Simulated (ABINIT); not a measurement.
## Beyond one shot: Li2HN (R3m)

Wanted: G0W0 and self-consistent gaps of Li2HN (R3m), with the cost of the cycles.

Main program and level: ABINIT 10.8.3; PBEsol and many-body steps on it, plane waves.

**1. Set-up**

Symmetry: R3m, No. 160, trigonal system. The conventional cell has a = 3.603 Å, b = 3.603 Å, c = 9.097 Å, α = 90.00°, β = 90.00°, γ = 120.00°. Nearest to Li lie 1 H at 1.76 Å and 3 N at 2.09 Å. Nearest to Li lie 4 N at 2.07 to 2.29 Å and 3 H at 2.08 Å. Nearest to H lie 1 N at 1.03 Å and 4 Li at 1.76 to 2.08 Å. Nearest to N lie 1 H at 1.03 Å and 7 Li at 2.07 to 2.29 Å. Farther neighbours and most contacts between anions are not listed.

As a file:

```cif
data_structure
_symmetry_space_group_name_H-M 'R3m:H'
_symmetry_Int_Tables_number 160
_cell_length_a 3.6031
_cell_length_b 3.6031
_cell_length_c 9.0970
_cell_angle_alpha 90.000
_cell_angle_beta 90.000
_cell_angle_gamma 120.000
_cell_volume 102.28
loop_
_atom_site_label
_atom_site_type_symbol
_atom_site_symmetry_multiplicity
_atom_site_Wyckoff_symbol
_atom_site_fract_x
_atom_site_fract_y
_atom_site_fract_z
_atom_site_occupancy
Li1 Li 3 a 0.66667 0.33333 0.05112 1
Li2 Li 3 a 0.00000 0.00000 0.25275 1
H1 H 3 a 0.66667 0.33333 0.24482 1
N1 N 3 a 0.00000 0.00000 0.02497 1
```

The cell and positions are those that the Materials Project relaxed with its own functionals (PBE, PBE+U or r2SCAN), kept fixed.

**2. Empty states on the mesh, 4×4×4 mesh, 41 bands**

This step: ABINIT 10.8.3; DFT, PBEsol, plane waves, norm-conserving pseudopotentials.

The sums over transitions need many empty states on a uniform mesh; this step solves for them.

Input file run.abi:

```
acell 3*1.0 Angstrom
rprim 
  1.801550854310 1.040125870694 3.032341226900
  -1.801550854310 1.040125870694 3.032341226900
  0.000000000000 -2.080251741389 3.032341226900
ntypat 3
znucl 3 1 7
natom 4
typat 1 1 2 3
xred 
  0.282210000000 0.282210000000 0.282210000000
  0.747246000000 0.747246000000 0.747246000000
  0.088517000000 0.088517000000 0.088517000000
  0.975026000000 0.975026000000 0.975026000000
pp_dirpath "pseudos"
pseudos "Li.upf, H.upf, N.upf"
ecut 36
ngkpt 4 4 4
nshiftk 1
shiftk 0 0 0
kptopt 1
chksymbreak 0
iscf -2
irdden 1
istwfk *1
nband 41
nbdbuf 4
tolwfr 1e-09
nstep 60
prtvol 0
indata_prefix "in"
outdata_prefix "out"
tmpdata_prefix "tmp"
```

The run is started by

```
$ OMP_NUM_THREADS=1 mpirun -n 4 abinit run.abi > log
```

Numbers of over 12 decimals in the logs are rounded to 6 here.

What it wrote:

```text
.Version 10.8.3 of ABINIT. v10.8.2 released Aug 2026.

 Symmetries : space group R3 m (#160); Bravais hR (rhombohedral)
[... echo of the input left out ...]
== DATASET  1 ==================================================================
-   mpi_nproc: 4, omp_nthreads: 1 (-1 if OMP is not activated)

--- !DatasetInfo
iteration_state: {dtset: 1, }
dimensions: {natom: 4, nkpt: 13, mband: 41, nsppol: 1, nspinor: 1, nspden: 1, mpw: 2393, }
cutoff_energies: {ecut:  36.0, pawecutdg:  -1.0, }
[...]
1.42527    1.44335    1.44335    1.48238    1.51737    1.59375    1.59375    1.71461
   1.74807    1.74807    1.75679    1.89976    1.95630    1.95630    1.97453    1.98807
   1.98818
 prteigrs : prtvol=0 or 1, do not print more k-points.

== END DATASET(S) ==============================================================
================================================================================

 -outvars: echo values of variables after computation  --------
            nband          41
             nkpt          13
          spgroup         160
 [... the other variables as echoed above ...]

 Calculation completed.
```

Run time: 7.3 s. Hardware: 4 MPI ranks of Arm Neoverse V2, shared host; peak memory 0.31 GiB; 29 s of CPU time.

This step gave:

```yaml
gap: 2.408 eV
k_of_the_valence_top: 0, 0, 0
k_of_the_conduction_bottom: 0, 0, 0
least_direct_gap: 2.408 eV
k_points_computed: 13
lowest_point_of_the_top_converged_band_above_the_valence_top: 46.79 eV
```

On this mesh the gap is 2.408 eV.

The density comes from a self-consistent run that is not shown.

**3. Screening, 4×4×4 mesh, 37 bands, screening to 106.1 eV**

The RPA dielectric matrix is built and inverted for each q.

This step: RPA screening on PBEsol, plane waves, norm-conserving pseudopotentials.

run.abi: that of step 2 with these lines changed.

```diff
@@ -22,10 +22,11 @@
 chksymbreak 0
-iscf -2
-irdden 1
 istwfk *1
-nband 41
-nbdbuf 4
-tolwfr 1e-09
-nstep 60
-prtvol 0
+occopt 1
+irdwfk 1
+optdriver 3
+nband 37
+ecuteps 3.9
+inclvkb 2
+awtr 1
+symchi 1
 indata_prefix "in"
```

What it wrote:

```text
.Version 10.8.3 of ABINIT. v10.8.2 released Aug 2026.

 Symmetries : space group R3 m (#160); Bravais hR (rhombohedral)
[... echo of the input left out ...]
== DATASET  1 ==================================================================
-   mpi_nproc: 4, omp_nthreads: 1 (-1 if OMP is not activated)

--- !DatasetInfo
iteration_state: {dtset: 1, }
dimensions: {natom: 4, nkpt: 13, mband: 37, nsppol: 1, nspinor: 1, nspden: 1, mpw: 2393, }
cutoff_energies: {ecut:  36.0, pawecutdg:  -1.0, }
electrons: {nelect:   1.20000000E+01, charge:   0.00000000E+00, occopt:   1.00000000E+00, tsmear:   1.00000000E-02, }

 SCREENING: Calculation of the susceptibility and dielectric matrices

 Based on a program developped by R.W. Godby, V. Olevano, G. Onida, and L. Reining.
 Incorporated in ABINIT by V. Olevano, G.-M. Rignanese, and M. Torrent.
.Using double precision arithmetic ; gwpc =  8

[... cell and pseudopotentials left out ...]
--------------------------------------------------------------------------------

 ==== K-mesh for the wavefunctions ====
 Number of points in the irreducible wedge :    13
[... list of points left out ...]
 Together with  6 symmetry operations and time-reversal symmetry
 yields    64 points in the full Brillouin Zone.

 ==== Q-mesh for the screening function ====
 Number of points in the irreducible wedge :    13
[... list of points left out ...]
 Together with  6 symmetry operations and time-reversal symmetry
 yields    64 points in the full Brillouin Zone.

 setmesh: FFT mesh size selected  =    25x   25x   25
          total number of points  =        15625

 vcoul_init : cutoff-mode = AUXILIARY_FUNCTION
 q-points for optical limit:   1
     1)      0.000010    0.000020    0.000030

- screening: taking advantage of time-reversal symmetry
- Maximum band index for partially occupied states nbvw = 6
- Remaining bands to be divided among processors   nbcw = 31
- Number of bands treated by each node ~7

 Number of electrons calculated from density =   12.0000; Expected =   12.0000
 average of density, n =  0.052158
 r_s =    1.6603
 omega_plasma =   22.0301 [eV]

 calculating chi0 at frequencies [eV] :
  1    0.000000E+00    0.000000E+00
  2    0.000000E+00    2.203013E+01

--------------------------------------------------------------------------------
  q-point number  1        q = ( 0.000000, 0.000000, 0.000000) [r.l.u.]
--------------------------------------------------------------------------------
[... chi0 elements left out ...]
 For q-point:  0.000010 0.000020 0.000030
  dielectric constant =   3.6299
  dielectric constant without local fields =   4.1359

  Average fulfillment of the sum rule on Im[epsilon] for q-point    1 :     51.52  [%]
[... wings left out ...]
  q-point number  2        q = ( 0.250000, 0.000000, 0.000000) [r.l.u.]
--------------------------------------------------------------------------------
[... chi0 elements left out ...]
  Average fulfillment of the sum rule on Im[epsilon] for q-point    2 :     68.87  [%]

 [... 11 further q-points ...]
```

Wall time 5.1 s (4 MPI ranks); peak memory 0.51 GiB; 20 s of CPU time.

This step gave:

- ε∞ with local fields, on this mesh, along the program's q direction: 3.630
- the same without local fields: 4.136
- plasma frequency: 22.03 eV
- plane waves in the screening matrix: 71

Local fields lower ε∞ by 12 %. On a Γ-centred mesh this coarse the value itself is usually too large, while a short band sum pulls it down.

**4. G0W0**

The self-energy is evaluated for the states that the input lists, and the levels follow from it, in one-shot runs by the linearised quasiparticle equation.

This step: G0W0 on PBEsol, plane waves, norm-conserving pseudopotentials.

run.abi: that of step 3 with these lines changed.

```diff
@@ -25,8 +25,15 @@
 irdwfk 1
-optdriver 3
+optdriver 4
 nband 37
+gwcalctyp 0
+ecutsigx 36
+symsigma 1
+nkptgw 1
+kptgw 
+  0.0000000000 0.0000000000 0.0000000000
+bdgw 
+  5 8
 ecuteps 3.9
-inclvkb 2
-awtr 1
-symchi 1
+irdscr 1
+ppmodel 1
 indata_prefix "in"
```

What it wrote:

```text
.Version 10.8.3 of ABINIT. v10.8.2 released Aug 2026.

 Symmetries : space group R3 m (#160); Bravais hR (rhombohedral)
[... echo of the input left out ...]
== DATASET  1 ==================================================================
-   mpi_nproc: 4, omp_nthreads: 1 (-1 if OMP is not activated)

--- !DatasetInfo
iteration_state: {dtset: 1, }
dimensions: {natom: 4, nkpt: 13, mband: 37, nsppol: 1, nspinor: 1, nspden: 1, mpw: 2393, }
cutoff_energies: {ecut:  36.0, pawecutdg:  -1.0, }
electrons: {nelect:   1.20000000E+01, charge:   0.00000000E+00, occopt:   1.00000000E+00, tsmear:   1.00000000E-02, }

 SIGMA: Calculation of the GW corrections

 Based on a program developped by R.W. Godby, V. Olevano, G. Onida, and L. Reining.
 Incorporated in ABINIT by V. Olevano, G.-M. Rignanese, and M. Torrent.
.Using double precision arithmetic ; gwpc =  8

[... cell and pseudopotentials left out ...]
--------------------------------------------------------------------------------

 ==== K-mesh for the wavefunctions ====
 Number of points in the irreducible wedge :    13
[... list of points left out ...]
 Together with  6 symmetry operations and time-reversal symmetry
 yields    64 points in the full Brillouin Zone.

 ==== Q-mesh for screening function ====
 Number of points in the irreducible wedge :    13
[... list of points left out ...]
 Together with  6 symmetry operations and time-reversal symmetry
 yields    64 points in the full Brillouin Zone.

 vcoul_init : cutoff-mode = AUXILIARY_FUNCTION
 q-points for optical limit:   1
     1)      0.000010    0.000020    0.000030
 setmesh: FFT mesh size selected  =    40x   40x   40
          total number of points  =        64000

 Number of electrons calculated from density =   12.0000; Expected =   12.0000
 average of density, n =  0.052158
 r_s =    1.6603
 omega_plasma =   22.0301 [eV]

 === KS Band Gaps ===
  >>>> For spin  1
   Minimum direct gap =   2.4084 [eV], located at k-point      :   0.0000  0.0000  0.0000
   Fundamental gap    =   2.4084 [eV], Top of valence bands at :   0.0000  0.0000  0.0000
                                       Bottom of conduction at :   0.0000  0.0000  0.0000
 SIGMA fundamental parameters:
 PLASMON POLE MODEL  1
 number of plane-waves for SigmaX                 2373
 number of plane-waves for SigmaC and W             71
 number of plane-waves for wavefunctions          2373
 number of bands                                    37
 number of independent spin polarizations            1
 number of spinorial components                      1
 number of k-points in IBZ                          13
 number of q-points in IBZ                          13
 number of symmetry operations                       6
 number of k-points in BZ                           64
 number of q-points in BZ                           64
 number of frequencies for dSigma/dE                 9
 frequency step for dSigma/dE [eV]                0.25
 number of omega for Sigma on real axis              0
 max omega for Sigma on real axis  [eV]           0.00
 zcut for avoiding poles [eV]                     0.10

 EPSILON^-1 parameters (SCR file):
 dimension of the eps^-1 matrix on file             71
 dimension of the eps^-1 matrix used                71
 number of plane-waves for wavefunctions          2373
 number of bands                                    37
 number of q-points in IBZ                          13
 number of frequencies                               2
 number of real frequencies                          1
 number of imag frequencies                          1

 matrix elements of self-energy operator (all in [eV])

 Perturbative Calculation

--- !SelfEnergy_ee
iteration_state: {dtset: 1, }
kpoint     : [   0.000,    0.000,    0.000, ]
spin       : 1
KS_gap     :    2.408
QP_gap     :    3.914
Delta_QP_KS:    1.506
data: !SigmaeeData |
     Band     E0 <VxcDFT>   SigX SigC(E0)      Z dSigC/dE  Sig(E)    E-E0       E
        5   1.344 -15.942 -19.982   3.323   0.774  -0.293 -16.496  -0.555   0.790
        6   1.344 -15.942 -19.982   3.323   0.774  -0.293 -16.496  -0.555   0.790
        7   3.753 -10.253  -5.816  -3.276   0.820  -0.219  -9.301   0.952   4.704
        8   8.129  -9.332  -4.079  -3.698   0.824  -0.213  -8.050   1.281   9.410

== END DATASET(S) ==============================================================
================================================================================

 -outvars: echo values of variables after computation  --------
           etotal      0.0000000000E+00
            nband          37
             nkpt          13
          spgroup         160
 [... the other variables as echoed above ...]

 Calculation completed.
```

Elapsed: 2 s, on 4 MPI ranks; peak memory 0.12 GiB; 7.6 s of CPU time.

Numbers from this step:

```
G0W0 gap on the points computed              : 3.914 eV
starting gap on the mesh                     : 2.408 eV
k of the valence top                         : 0, 0, 0
k of the conduction bottom                   : 0, 0, 0
Z at the valence top                         : 0.774
Z at the conduction bottom                   : 0.82
least direct G0W0 gap on the computed points : 3.914 eV
```

The gap on the mesh goes from 2.41 eV to 3.91 eV, a correction of +1.51 eV.

**5. evGW0, cycle 1**

This step: evGW0 on PBEsol, plane waves, norm-conserving pseudopotentials.

run.abi: that of step 4 with these lines changed.

```diff
@@ -27,10 +27,34 @@
 nband 37
-gwcalctyp 0
+gwcalctyp 10
 ecutsigx 36
 symsigma 1
-nkptgw 1
+nkptgw 13
 kptgw 
   0.0000000000 0.0000000000 0.0000000000
+  0.2500000000 0.0000000000 0.0000000000
+  0.5000000000 0.0000000000 0.0000000000
+  0.2500000000 0.2500000000 0.0000000000
+  0.5000000000 0.2500000000 0.0000000000
+  -0.2500000000 0.2500000000 0.0000000000
+  0.5000000000 0.5000000000 0.0000000000
+  0.2500000000 0.2500000000 0.2500000000
+  0.5000000000 0.2500000000 0.2500000000
+  -0.2500000000 0.2500000000 0.2500000000
+  0.5000000000 0.5000000000 0.2500000000
+  -0.2500000000 0.5000000000 0.2500000000
+  0.5000000000 0.5000000000 0.5000000000
 bdgw 
-  5 8
+  1 10
+  1 10
+  1 10
+  1 10
+  1 10
+  1 10
+  1 10
+  1 10
+  1 10
+  1 10
+  1 10
+  1 10
+  1 10
 ecuteps 3.9
```

What it wrote:

```text
.Version 10.8.3 of ABINIT. v10.8.2 released Aug 2026.

 Symmetries : space group R3 m (#160); Bravais hR (rhombohedral)
[... echo of the input left out ...]
== DATASET  1 ==================================================================
-   mpi_nproc: 4, omp_nthreads: 1 (-1 if OMP is not activated)

--- !DatasetInfo
iteration_state: {dtset: 1, }
dimensions: {natom: 4, nkpt: 13, mband: 37, nsppol: 1, nspinor: 1, nspden: 1, mpw: 2393, }
cutoff_energies: {ecut:  36.0, pawecutdg:  -1.0, }
electrons: {nelect:   1.20000000E+01, charge:   0.00000000E+00, occopt:   1.00000000E+00, tsmear:   1.00000000E-02, }

 SIGMA: Calculation of the GW corrections

 Based on a program developped by R.W. Godby, V. Olevano, G. Onida, and L. Reining.
 Incorporated in ABINIT by V. Olevano, G.-M. Rignanese, and M. Torrent.
.Using double precision arithmetic ; gwpc =  8

[... cell and pseudopotentials left out ...]
--------------------------------------------------------------------------------

 ==== K-mesh for the wavefunctions ====
 Number of points in the irreducible wedge :    13
[... list of points left out ...]
 Together with  6 symmetry operations and time-reversal symmetry
 yields    64 points in the full Brillouin Zone.

 ==== Q-mesh for screening function ====
 Number of points in the irreducible wedge :    13
[... list of points left out ...]
 Together with  6 symmetry operations and time-reversal symmetry
 yields    64 points in the full Brillouin Zone.

 vcoul_init : cutoff-mode = AUXILIARY_FUNCTION
 q-points for optical limit:   1
     1)      0.000010    0.000020    0.000030
 setmesh: FFT mesh size selected  =    40x   40x   40
          total number of points  =        64000

 Number of electrons calculated from density =   12.0000; Expected =   12.0000
[...]
QP_gap     :    7.999
Delta_QP_KS:    1.986
data: !SigmaeeData |
     Band     E_DFT   <VxcDFT>   E(N-1)  <Hhartree>   SigX  SigC[E(N-1)]    Z     dSigC/dE  Sig[E(N)]  DeltaE  E(N)_pert E(N)_diago
[...]
--- !SelfEnergy_ee
iteration_state: {dtset: 1, }
kpoint     : [   0.500,    0.500,    0.500, ]
spin       : 1
KS_gap     :    6.051
QP_gap     :    8.018
Delta_QP_KS:    1.967
data: !SigmaeeData |
     Band     E_DFT   <VxcDFT>   E(N-1)  <Hhartree>   SigX  SigC[E(N-1)]    Z     dSigC/dE  Sig[E(N)]  DeltaE  E(N)_pert E(N)_diago
[...]
9     9.825    -8.215     9.825    18.040    -3.096    -3.773     0.827    -0.210    -7.102     1.113    10.938    11.171
       10     9.825    -8.215     9.825    18.040    -3.096    -3.773     0.827    -0.210    -7.102     1.113    10.938    11.171

 New Fermi energy :        1.018028E-01 Ha ,    2.770194E+00 eV
 New Exchange energy :    -5.957882E+00 Ha ,   -1.621222E+02 eV

 === QP Band Gaps ===
  >>>> For spin  1
   Minimum direct gap =   4.2856 [eV], located at k-point      :   0.0000  0.0000  0.0000
   Fundamental gap    =   4.2856 [eV], Top of valence bands at :   0.0000  0.0000  0.0000
                                       Bottom of conduction at :   0.0000  0.0000  0.0000

 writing QP data on file : out_QPS

 Convergence of QP corrections
 >>>>> For spin  1 <<<<<
.  kptgw no:  1; Maximum DeltaE = (  -7.700   0.002) for band index:  1
.  kptgw no:  2; Maximum DeltaE = (  -7.663   0.002) for band index:  1
.  kptgw no:  3; Maximum DeltaE = (  -7.657   0.000) for band index:  1
[...]
.  kptgw no: 12; Maximum DeltaE = (  -7.651  -0.001) for band index:  1
.  kptgw no: 13; Maximum DeltaE = (  -7.681   0.002) for band index:  2

== END DATASET(S) ==============================================================
================================================================================

 -outvars: echo values of variables after computation  --------
           etotal      0.0000000000E+00
            nband          37
             nkpt          13
          spgroup         160
 [... the other variables as echoed above ...]

 Calculation completed.
```

Run time: 18 s. Hardware: 4 MPI ranks; peak memory 0.95 GiB.

This step gave:

- quasiparticle gap on the mesh: 4.286 eV
- gap of the density functional on the mesh: 2.408 eV
- k of the valence top: 0, 0, 0
- k of the conduction bottom: 0, 0, 0
- Z at the valence top: 0.774
- Z at the conduction bottom: 0.82
- least direct quasiparticle gap on the computed points: 4.286 eV

Against G0W0 in ABINIT (4×4×4 mesh, 37 bands, screening to 106.1 eV, Godby-Needs plasmon pole), the gap moves by +0.372 eV. This first cycle still uses the starting levels; it takes the full correction, at all points of the mesh, and its linearised value is 3.914 eV.

**6. evGW0, cycle 2**

The corrected levels of the last cycle go back in.

run.abi: that of step 5 with these lines changed.

```diff
@@ -62,2 +62,3 @@
 ppmodel 1
+irdqps 1
 indata_prefix "in"
```

What it wrote:

```text
.Version 10.8.3 of ABINIT. v10.8.2 released Aug 2026.

 Symmetries : space group R3 m (#160); Bravais hR (rhombohedral)
[... echo of the input left out ...]
== DATASET  1 ==================================================================
-   mpi_nproc: 4, omp_nthreads: 1 (-1 if OMP is not activated)

--- !DatasetInfo
iteration_state: {dtset: 1, }
dimensions: {natom: 4, nkpt: 13, mband: 37, nsppol: 1, nspinor: 1, nspden: 1, mpw: 2393, }
cutoff_energies: {ecut:  36.0, pawecutdg:  -1.0, }
[...]
.  kptgw no:  3; Maximum DeltaE = (   0.175  -0.004) for band index:  3
[...]
.  kptgw no: 12; Maximum DeltaE = (  -0.151  -0.000) for band index: 10
.  kptgw no: 13; Maximum DeltaE = (  -0.116  -0.000) for band index:  7

== END DATASET(S) ==============================================================
================================================================================

 -outvars: echo values of variables after computation  --------
           etotal      0.0000000000E+00
            nband          37
             nkpt          13
          spgroup         160
 [... the other variables as echoed above ...]

 Calculation completed.
```

The job ended after 18 s (4 MPI ranks; peak memory 0.95 GiB).

Numbers from this step:

| Quantity | Value |
| --- | --- |
| quasiparticle gap on the mesh | 4.207 eV |
| gap of the density functional on the mesh | 2.408 eV |
| k of the valence top | 0, 0, 0 |
| k of the conduction bottom | 0, 0, 0 |
| least direct quasiparticle gap on the computed points | 4.207 eV |

Against the cycle before, the gap moves by −0.079 eV.

(Part 1 of 3 ends here.)

[Paths, hosts, dates, memory and timing lines, banners, echoed tables and standing remarks are left out of the program output.]

[Logs are printed without paths, hosts, clocks, repeated set-up lines and the standing remarks that a program may print on its own settings, such as how far it seeks lower states.]

[Runs of the session that timed out or met a known fault of the program may be left out.]

[Hosts, paths, dates, database ids (printed as entryN), source tags and the programs' standing remarks are cut or masked in the printed files.]

[G0W0 gaps are taken among the corrected bands and points alone; a level outside them can change the order at an edge.]

[Where the unnamed code stands beside ABINIT at settings called matched, ABINIT's density can come from a denser mesh and the files from another edition; pairs whose starting gaps differed by over 0.03 eV were left out, so agreement reads better than it is.]
